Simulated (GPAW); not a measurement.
**ZrS2 (P-3m1): one start, several treatments of the self-energy**

It takes space group P-3m1 (No. 164, trigonal). The conventional cell has a = 3.691 Å, b = 3.691 Å, c = 6.041 Å, α = 90.00°, β = 90.00°, γ = 120.00°. Nearest to Zr lie 6 S at 2.57 Å. Nearest to S lie 3 Zr at 2.57 Å. Farther neighbours and most contacts between anions are not listed.

```xyz
3
Lattice="3.6914 0.0000 0.0000 -1.8457 3.1968 0.0000 0.0000 0.0000 6.0411" Properties=species:S:1:pos:R:3 pbc="T T T"
Zr    0.0000    0.0000    0.0000
S     1.8457    1.0656    4.6038
S     0.0000    2.1312    1.4372
```

```
method                                  : DFT, LDA, plane waves, PAW (and 3 further levels or steps)
program                                 : GPAW 26.7.0
settings of one run                     : cutoff 450 eV, GPAW PAW setups 1.2.1 data release, 3×3×2 k-mesh, nbands 467
cost                                    : 6 runs, 8.4 min in all on 4 MPI ranks of Arm Neoverse V1, shared host (the runs of this entry)
notes                                   : The cell and positions are those that the Materials Project relaxed with its own functionals (PBE, PBE+U or r2SCAN), kept fixed. Limits: no spin-orbit coupling. Bands and cutoff are finite, so the gap is not at the basis limit. The miss can reach some tenths of an eV and take either sign; the mesh is an error of its own. The program warns of a poor linear fit in the extrapolation of some level, so the extrapolated values are rough. The 3×3×2 mesh is coarse for this cell, which bears on the long-range parts of exchange and screening.
G0W0, Godby-Needs plasmon pole          : 2.370 eV
one-shot HSE06                          : 2.455 eV
G0W0, extrapolated in the cutoff        : 2.507 eV
one-shot PBE0                           : 3.133 eV
G0W0, full frequency, Hilbert transform : 2.357 eV
known limits                            : not at the basis limit; no spin-orbit coupling; coarse k mesh
```

One-shot HSE06: +0.085 eV against G0W0, Godby-Needs plasmon pole. G0W0, extrapolated in the cutoff: +0.138 eV against G0W0, Godby-Needs plasmon pole, at other bands or cutoff, so not like for like.

[Paths, hosts, dates, memory and timing lines, banners, echoed tables and standing remarks are left out of the program output.]

[Logs are printed without paths, hosts, clocks, repeated set-up lines and the standing remarks that a program may print on its own settings, such as how far it seeks lower states.]

[Runs of the session that timed out or met a known fault of the program may be left out.]

[Hosts, paths, dates, database ids (printed as entryN), source tags and the programs' standing remarks are cut or masked in the printed files.]
